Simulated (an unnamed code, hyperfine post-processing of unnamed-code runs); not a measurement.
# From spin density to shift: 29Si in LiFeSi2O6 (Pyroxene-ideal)

A spin-polarised calculation (DFT, PBEsol+U, plane-wave PAW, default files (PAW set soft_2), collinear spin, scalar-relativistic; the unnamed code) with all Fe moments parallel (S = 2.5 each) puts a spin density ρ↑ − ρ↓ of 0.2405 e/Å³, counted along the moments, at one Si nucleus (3 Fe through links of 121° (2) and 139° (1)). Take g = 2, spin-only moments and Θ = 0 K (a pure Curie law); γ/2π of 29Si is -8.4655 MHz/T.

**Task.** Find the contact field, the hyperfine constant and the contact shift at 298 K and 270 K, supposing that the crystal is a paramagnet with these local moments at both.

1. A spin density ρ_s carries a moment density μB ρ_s, and the contact field is B_c = (2μ₀/3) μB ρ_s. For 1 e/Å³ that is 7.769 T, so B_c = 1.868 T.

2. With H = A S·I summed over the ions, A = γB_c/(2πS) = -8.4655 × 1.868 / 2.5 = -6.33 MHz.

3. In a field B0 the paramagnet reaches only a fraction of saturation, M/M_sat = g μB (S + 1) B0 / [3 k_B (T − Θ)]. At 298 K this is 5.2595e-03 per tesla, or 4.94 % at 9.4 T.

4. The shift is that fraction of B_c over B0, so B0 drops out: δ = 1.868 × 5.2595e-03 × 10⁶ = 9820 ppm at 298 K.

5. At 270 K it scales by (298 − Θ)/(270 − Θ) = 1.104, to 10800 ppm.

6. The sign says that the spin at the nucleus is parallel to the Fe moments, as where half-filled orbitals delocalise onto the site. Over this level and the 2 others of the session's ladder with the same moment and an open gap (any hybrids aside), the field runs from 1.87 to 2.27 T. Spin flips in this cell gave a rough Θ of -63 K, not relied on, which would scale the first shift by 0.83. Orbital and pseudocontact parts are not included.

The run (unnamed code, SCF and fields at the nuclei, PBEsol+U, spin-polarised, LiFeSi2O6, 20 atoms, k-mesh 4×4×5, cutoff 420 eV) took 41 s on 4 threads of Arm Neoverse V2, shared host.

[Hosts, paths, dates, database ids (printed as entryN), source tags and the programs' standing remarks are cut or masked in the printed files.]
